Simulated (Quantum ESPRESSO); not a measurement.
Computed results, one entry a study.

## AlN (P6_3mc): modes at Γ and the response to a field

Symmetry: P6_3mc, No. 186, hexagonal system. Conventional cell: a = 3.082 Å, b = 3.082 Å, c = 4.933 Å, α = 90.00°, β = 90.00°, γ = 120.00°. Nearest to Al lie 4 N at 1.87 to 1.88 Å. Nearest to N lie 4 Al at 1.87 to 1.88 Å. Farther neighbours and most contacts between anions are not listed.

- method: DFT LDA, scalar-relativistic, plane waves, PseudoDojo norm-conserving pseudopotentials
- program: Quantum ESPRESSO 7.5
- settings of one run: cutoff 92 Ry, 9×9×4 k-mesh, fixed occupations, response threshold 1.00e-18, field response on, q point (0, 0, 0)
- notes: The database entry behind the starting cell differs from later determinations by our own check (inner coordinate u about 0.002 short). These are harmonic frequencies at zero temperature: anharmonic shifts and linewidths and thermal expansion are left out.
- space group after relaxation: P6_3mc
- volume per atom: 10.1 Å³
- gap on the k-mesh: 4.49 eV
- highest optical zone-centre mode (no LO-TO term): 735.9 cm⁻¹
- lowest optical zone-centre mode: 241.6 cm⁻¹
- highest mode moved by the LO-TO term: 920.8 cm⁻¹
- mean high-frequency dielectric constant: 4.42
- largest Born charge in size (third of the trace): 2.56 e
- mean static dielectric constant: 8.38
- imaginary optical modes at the zone centre (no q mesh in this session): none

At the LDA level the optical modes of AlN (P6_3mc) at the zone centre (no LO-TO term) run from 242 to 736 cm⁻¹. Along the directions run, the highest mode that the macroscopic field moves lies at 921 cm⁻¹.

Wall times in the study that this comes from, which may hold more runs than are used here (LDA, AlN, 4 atoms), on shared hosts:

| program | run | k-mesh | cutoff | hardware | runs | wall time |
| --- | --- | --- | --- | --- | --- | --- |
| Quantum ESPRESSO's pw.x | SCF | 6×6×4 | 92 Ry | 4 MPI ranks of Arm Neoverse V2 | 1 | 4.6 s |
| Quantum ESPRESSO's pw.x | cell relaxation | 9×9×4 | 110 Ry | 4 MPI ranks of Arm Neoverse V2 | 1 | 49 s |
| Quantum ESPRESSO's pw.x | SCF | 9×9×4 | 92 Ry | 4 MPI ranks of Arm Neoverse V2 | 1 | 9.5 s |
| Quantum ESPRESSO's ph.x | phonons by linear response | 9×9×4 | 92 Ry | 4 MPI ranks of Arm Neoverse V2 | 1 | 2.6 min |
| Quantum ESPRESSO's dynmat.x | zone-centre modes, IR and Raman | 9×9×4 | 92 Ry | 1 thread of Arm Neoverse V2 | 4 | 0.45 s each |

Each time is that of one step. Some steps read the files of earlier runs, which need not all be listed here.

[Hosts, paths, dates, database ids (printed as entryN), source tags and the programs' standing remarks are cut or masked in the printed files.]
